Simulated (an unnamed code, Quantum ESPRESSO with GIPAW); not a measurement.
# Working through the 19F shielding tensor of Rb2ZrF6

A GIPAW calculation (PBEsol, plane-wave PAW, Quantum ESPRESSO with GIPAW in a patched development version; no macroscopic shape term) gives this shielding tensor, in ppm and Cartesian axes, for one F site of Rb2ZrF6 (atom 4; bound to ZrRb4; site symmetry m):

```
     -0.92        0.00        0.00
      0.00      219.19      145.24
      0.00      150.85      110.70
```

The cell is the P-3m1 form of a database entry, atoms relaxed, static and at 0 K.

To turn shieldings into shifts, lines fitted to measured solids are used. 19F: δ = (90.6 − σ) / 1.258, zero at CFCl3, fitted to 14 measured values, from BaF2, BaLiF3, CdF2, InF3, K3YF6, KF, LiF, MgF2 and NaF and others, with a scatter of 7.1 ppm r.m.s. (CaF2, LaF3 and ScF3 fall off this line, as semilocal functionals put their cations' empty d or f shells too low, and are left out), on σ without the shape term. Kinds of site that fitted badly were split off after the misses were seen, so the scatter is that of the points kept.

**Task.** Find the isotropic shielding, the principal values, span and skew, and the reduced anisotropy and asymmetry, and turn them into shifts.

1. The isotropic value is a third of the trace: (-0.92 + 219.19 + 110.70) / 3 = 109.7 ppm.

2. Line positions depend to first order on the symmetric part alone, (σ + σᵀ)/2. The antisymmetric part, at most 2.8 ppm here, drops out. Less the isotropic value, the symmetric part is

```
   -110.58        0.00        0.00
      0.00      109.53      148.05
      0.00      148.05        1.04
```

3. For this traceless matrix D, let p = tr(D²)/6 = 11343 and q = det(D)/2 = 1205454. With φ = arccos(q / p^(3/2)) / 3 = 1.27°, the eigenvalues are 2√p cos(φ + 120°·m): 213.0, -102.4 and -110.6. So σ11 = -0.9, σ22 = 7.3 and σ33 = 322.6 ppm.

4. Span Ω = σ33 − σ11 = 323.5 ppm. Skew κ = 3(σ_iso − σ22)/Ω = 0.95.

5. In the Haeberlen order, zz is the value farthest from σ_iso (322.6), yy the nearest (7.3). The reduced anisotropy is σ_zz − σ_iso = 213.0 ppm and η = (σ_yy − σ_xx)/(σ_zz − σ_iso) = 0.04.

6. On the shift scale δ = (90.6 − σ) / 1.258: δ_iso = -15.2 ppm, δ11 = 72.7, δ22 = 66.2, δ33 = -184.5 ppm. From the shielding alone, a static powder pattern of a rigid site has its edges at δ11 and δ33 and its peak at δ22; dipolar couplings among these abundant spins would blur it. The line's scatter, 7.1 ppm, is the least error to expect on δ_iso. The slope was fitted to isotropic values, so its use on principal values is an assumption.

Measured cost of this study's runs, whether or not they are used above (PBEsol, Rb2ZrF6, 9 atoms, k-mesh 3×3×3, cutoff 55 Ry), all on 4 MPI ranks of Arm Neoverse V1, shared host:

| program | run | wall time |
| --- | --- | --- |
| Quantum ESPRESSO's pw.x | SCF | 32 s |
| Quantum ESPRESSO's gipaw.x | NMR shieldings | 4.7 min |

Each time is that of one step. Some steps read the files of earlier runs, which need not all be listed here.

[Banner, clock, file and message-heading lines were taken out of the pw.x and gipaw.x logs.]

[Logs are printed without paths, hosts, clocks, repeated set-up lines and the standing remarks that a program may print on its own settings, such as how far it seeks lower states.]

[Hosts, paths, dates, database ids (printed as entryN), source tags and the programs' standing remarks are cut or masked in the printed files.]

[This study's Quantum ESPRESSO runs used a patched development version (8.0dev).]
